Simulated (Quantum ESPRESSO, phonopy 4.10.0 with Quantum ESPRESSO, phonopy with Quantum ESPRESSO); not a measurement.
# AlN (Fm-3m): linear response and finite displacements, part 2 of 2

Do displaced supercells give the phonons of AlN (Fm-3m) that linear response gives?

Quantum ESPRESSO 7.5; DFT LDA, scalar-relativistic, plane waves, GBRV ultrasoft pseudopotentials.

So far. Step 9 (Zone-centre analysis): The rule moves no optical mode by more than 0.1 cm⁻¹. Step 12 (The LO-TO splitting (1 0 0)): The field moves one mode, from 476 to 891 cm⁻¹; the others stay. The relaxed cell has a = 4.018 Å (conventional setting).

## (16) From forces to phonons

Forces over shifts give the constants, and symmetry fills in the rest; only wavevectors that fit the supercell are exact.

This step: DFT LDA, scalar-relativistic, plane waves, GBRV ultrasoft pseudopotentials (phonopy 4.10.0 with Quantum ESPRESSO 7.5).

Input file phonons.py:

```python
import numpy as np
from ase.io import read
from phonopy import Phonopy
from phonopy.structure.atoms import PhonopyAtoms

cell = PhonopyAtoms(symbols=['Al', 'N'],
                    cell=[[-2.00877994, 0.0, 2.00877994], [0.0, 2.00877994, 2.00877994], [-2.00877994, 2.00877994, 0.0]],
                    scaled_positions=[[0.5, 0.5, 0.5], [0.0, 0.0, 0.0]])
ph = Phonopy(cell, supercell_matrix=np.diag([2, 2, 2]), primitive_matrix=np.eye(3))
ph.generate_displacements(distance=0.02)
n = len(ph.supercells_with_displacements)
print('displaced supercells:', n, 'of', len(ph.supercell), 'atoms')
forces = np.array([read(f'disp-{i + 1:03d}.out', format='espresso-out').get_forces() for i in range(n)])
ph.forces = forces - forces.mean(axis=1, keepdims=True)
ph.produce_force_constants()
ph.symmetrize_force_constants()
ph.run_mesh([2, 2, 2], is_gamma_center=True)
m = ph.get_mesh_dict()
for q, w, f in zip(m['qpoints'], m['weights'], m['frequencies']):
    print('q', np.round(q, 4), 'weight', w, 'THz', np.round(f, 3))
ph.run_mesh([15, 15, 15], is_gamma_center=True)
ph.run_thermal_properties(temperatures=[100, 300, 600, 900], cutoff_frequency=0.05)
for t, F, S, C in zip(*ph.thermal_properties.thermal_properties):
    print(f'T {t:.0f} K  F {F:.3f} kJ/mol  S {S:.3f} J/K/mol  Cv {C:.3f} J/K/mol')
```

Command:

```
> python phonons.py
```

Numbers from this step:

* lowest frequency on the path: 0 cm⁻¹
* highest optical zone-centre mode (no LO-TO term): 476.7 cm⁻¹
* lowest optical zone-centre mode: 476.7 cm⁻¹
* lowest mode on the q mesh (acoustic ones at the zone centre apart): 310.2 cm⁻¹

No LO-TO term; unit eigenvectors of the mass-weighted matrix. Modes at Γ, with each element's share of the kinetic energy:

| mode | frequency (cm⁻¹) | symmetry | Al % | N % |
| --- | --- | --- | --- | --- |
| 1 | 0.0 | T1u | 66 | 34 |
| 2 | 0.0 | T1u | 66 | 34 |
| 3 | 0.0 | T1u | 66 | 34 |
| 4 | 476.7 | T1u | 34 | 66 |
| 5 | 476.7 | T1u | 34 | 66 |
| 6 | 476.7 | T1u | 34 | 66 |

Frequencies (cm⁻¹) at each irreducible wavevector; negative means imaginary. Frequencies by wavevector:

| q (fractions) | star | mode 1 | mode 2 | mode 3 | mode 4 | mode 5 | mode 6 |
| --- | --- | --- | --- | --- | --- | --- | --- |
| 0 0 0 | 1 | 0 | 0 | 0 | 476.7 | 476.7 | 476.7 |
| -0.5 0 0 | 4 | 310.2 | 310.2 | 458.6 | 458.6 | 685.9 | 761.8 |
| -0.5 -0.5 0 | 3 | 332.6 | 332.6 | 475.8 | 579.6 | 579.6 | 728.9 |

Phonopy, LO-TO term from ph.x's tensors. Phonon branches along the path, in cm⁻¹:

| point | branch 1 | branch 2 | branch 3 | branch 4 | branch 5 | branch 6 |
| --- | --- | --- | --- | --- | --- | --- |
| Γ | 0 | 0 | 0 | 477 | 477 | 891 |
| halfway | 274 | 274 | 418 | 522 | 522 | 786 |
| X | 333 | 333 | 476 | 580 | 580 | 729 |
| halfway | 325 | 377 | 473 | 571 | 594 | 714 |
| U | 308 | 461 | 470 | 546 | 630 | 676 |
| jump to K | 308 | 461 | 470 | 546 | 630 | 676 |
| halfway | 245 | 315 | 446 | 465 | 535 | 814 |
| Γ | 0 | 0 | 0 | 477 | 477 | 891 |
| halfway | 226 | 226 | 430 | 465 | 465 | 859 |
| L | 310 | 310 | 459 | 459 | 686 | 762 |
| halfway | 311 | 372 | 510 | 562 | 598 | 712 |
| W | 400 | 432 | 432 | 571 | 644 | 644 |
| halfway | 366 | 369 | 468 | 576 | 597 | 702 |
| X | 333 | 333 | 476 | 580 | 580 | 729 |

Phonopy on the run's constants, 21x21x21 mesh, Gaussian sigma 6.7 cm-1. Table of phonon density of states by wavenumber; read off at these points; values in 1/cm⁻¹/cell:

| wavenumber (cm⁻¹) | Al | N |
| --- | --- | --- |
| 0.0 | 1.0e-5 | 1.0e-5 |
| 25.0 | 0 | 0 |
| 50.0 | 7.8e-5 | 4.0e-5 |
| 75.0 | 7.8e-5 | 4.0e-5 |
| 100.0 | 2.7e-4 | 1.3e-4 |
| 125.0 | 3.4e-4 | 1.6e-4 |
| 150.0 | 5.9e-4 | 2.5e-4 |
| 175.0 | 0.00104 | 4.3e-4 |
| 200.0 | 0.00105 | 3.7e-4 |
| 225.0 | 0.00185 | 5.6e-4 |
| 250.0 | 0.00355 | 8.6e-4 |
| 275.0 | 0.00699 | 9.6e-4 |
| 300.0 | 0.0174 | 0.00134 |
| 308.2 | 0.0193 | 0.00154 |
| 325.0 | 0.0143 | 0.00132 |
| 350.0 | 0.00930 | 9.6e-4 |
| 375.0 | 0.00727 | 7.3e-4 |
| 400.0 | 0.00601 | 6.6e-4 |
| 425.0 | 0.00467 | 5.7e-4 |
| 450.0 | 0.00307 | 0.00579 |
| 475.0 | 0.00837 | 0.0124 |
| 484.9 | 0.00907 | 0.0128 |
| 500.0 | 0.00715 | 0.0129 |
| 525.0 | 0.00482 | 0.0107 |
| 550.0 | 0.00712 | 0.0133 |
| 555.6 | 0.0065 | 0.0136 |
| 575.0 | 0.00417 | 0.0101 |
| 600.0 | 0.00295 | 0.00659 |
| 625.0 | 0.00165 | 0.00400 |
| 650.0 | 0.00102 | 0.00133 |
| 675.0 | 5.1e-4 | 0.00418 |
| 700.0 | 1.6e-4 | 0.00677 |
| 714.7 | 2.9e-4 | 0.00786 |
| 725.0 | 4.2e-4 | 0.00750 |
| 750.0 | 7.2e-4 | 0.00487 |
| 775.0 | 9.2e-4 | 0.00346 |
| 800.0 | 9.2e-4 | 0.00253 |
| 825.0 | 8.4e-4 | 0.00195 |
| 850.0 | 7.2e-4 | 0.00150 |
| 875.0 | 4.6e-4 | 9.0e-4 |
| 900.0 | 2.7e-5 | 4.4e-5 |
| 925.0 | 0 | 0 |

The path and the densities of states were interpolated afterwards from the same force constants, with ph.x's ε∞ and Born charges for the LO-TO term.

## (17) Side by side: QE ph.x and QE displaced cells

Worked out from the results:

- root-mean-square difference: 0.16 cm⁻¹
- largest difference: 0.25 cm⁻¹
- root-mean-square difference on the path: 0.2 cm⁻¹
- largest difference on the path: 0.5 cm⁻¹

The 12 of 15 modes that differ most. Frequencies side by side:

| q (reciprocal lattice) | mode | QE ph.x (cm⁻¹) | QE displaced cells (cm⁻¹) |
| --- | --- | --- | --- |
| 0 0 0 | 4 | 476.5 | 476.7 |
| 0 0 0 | 5 | 476.5 | 476.7 |
| 0 0 0 | 6 | 476.5 | 476.7 |
| 0 0 -0.5 | 1 | 310 | 310.2 |
| 0 0 -0.5 | 2 | 310 | 310.2 |
| 0 0 -0.5 | 3 | 458.4 | 458.6 |
| 0 0 -0.5 | 4 | 458.4 | 458.6 |
| 0 0 -0.5 | 5 | 685.8 | 685.9 |
| 0 -0.5 -0.5 | 1 | 332.5 | 332.6 |
| 0 -0.5 -0.5 | 3 | 475.7 | 475.8 |
| 0 -0.5 -0.5 | 4 | 579.4 | 579.6 |
| 0 -0.5 -0.5 | 5 | 579.4 | 579.6 |

The two runs side by side. Further quantities:

| quantity | QE ph.x | QE displaced cells |
| --- | --- | --- |
| CPU time (s, shared host) | 99 | 230 |

The interpolated bands of the two lie on top of each other.

At the solved wavevectors the largest difference (acoustic modes at Γ apart) is 0.03 % of the highest mode.

## (18) Results

```
space group after relaxation                                       : Fm-3m
volume per atom                                                    : 8.11 Å³
gap on the k-mesh                                                  : 4.57 eV
highest optical zone-centre mode (no LO-TO term)                   : 476.5 cm⁻¹
highest mode moved by the LO-TO term                               : 891.1 cm⁻¹
mean high-frequency dielectric constant                            : 5.11
largest Born charge in size (third of the trace)                   : 2.97 e
mean static dielectric constant                                    : 17.9
q mesh                                                             : 2×2×2
lowest mode on the q mesh (acoustic ones at the zone centre apart) : 310.0 cm⁻¹
imaginary modes on the q mesh                                      : none
```

What this shows: QE ph.x and QE displaced cells agree to 0.25 cm⁻¹ (0.03 % of the highest mode compared) on all solved modes but the acoustic ones at Γ, without the LO-TO term. AlN (Fm-3m) is dynamically stable on the 2×2×2 mesh; its spectrum reaches 891 cm⁻¹. At the LDA level the optical modes of AlN (Fm-3m) at the zone centre (no LO-TO term) lie at 477 cm⁻¹. Along the directions run, the highest mode that the macroscopic field moves lies at 891 cm⁻¹. Lattice motion raises the mean dielectric constant from 5.109 to 17.87. The Born charge of Al is 2.960 e against a formal charge of +3, close to the ionic value. The Lyddane-Sachs-Teller relation holds: (ωLO/ωTO)² is 3.50 and ε₀/ε∞ is 3.50. QE ph.x took 2.3 times less CPU time on a shared host, ground state included. These are harmonic frequencies at zero temperature: anharmonic shifts and linewidths and thermal expansion are left out. The q mesh stands for a supercell only 5.7 Å across, so branches between the solved wavevectors are rough. The structure comes from a database and need not be the phase that is stable at ambient conditions.

Measured cost of this study's runs, whether or not they are used above (LDA, AlN, cutoff 45 Ry), on shared hosts:

| program | run | atoms | k-mesh | q-mesh | supercell | hardware | runs | wall time |
| --- | --- | --- | --- | --- | --- | --- | --- | --- |
| Quantum ESPRESSO's pw.x | SCF | 2 | 8×8×8 | – | – | 2 MPI ranks of Arm Neoverse V2 | 2 | 1.6 to 2 s each |
| Quantum ESPRESSO's pw.x | cell relaxation | 2 | 8×8×8 | – | – | 2 MPI ranks of Arm Neoverse V2 | 1 | 7 s |
| Quantum ESPRESSO's ph.x | phonons by linear response | 2 | 8×8×8 | 2×2×2 | – | 2 MPI ranks of Arm Neoverse V2 | 1 | 55 s |
| Quantum ESPRESSO's q2r.x | real-space force constants | 2 | 8×8×8 | 2×2×2 | – | 1 thread of Arm Neoverse V2 | 1 | 0.5 s |
| Quantum ESPRESSO's matdyn.x | phonon dispersion | 2 | 8×8×8 | 2×2×2 | – | 1 thread of Arm Neoverse V2 | 2 | 0.49 to 0.5 s each |
| Quantum ESPRESSO's matdyn.x | phonon density of states | 2 | 8×8×8 | 2×2×2 | – | 1 thread of Arm Neoverse V2 | 1 | 13 s |
| Quantum ESPRESSO's dynmat.x | zone-centre modes, IR and Raman | 2 | 8×8×8 | – | – | 1 thread of Arm Neoverse V2 | 3 | 0.48 to 0.5 s each |
| Quantum ESPRESSO's pw.x | SCF | 16 in the unit cell | 4×4×4 | – | 2×2×2 | 1 thread of Arm Neoverse V2 | 2 | 1.8 to 2.5 min each |

Each time is that of one step. Some steps read the files of earlier runs, which need not all be listed here.

[Host names and launcher messages were left out of these logs when they were recorded.]

[Logs are printed without paths, hosts, clocks, repeated set-up lines and the standing remarks that a program may print on its own settings, such as how far it seeks lower states.]

[Hosts, paths, dates, database ids (printed as entryN), source tags and the programs' standing remarks are cut or masked in the printed files.]
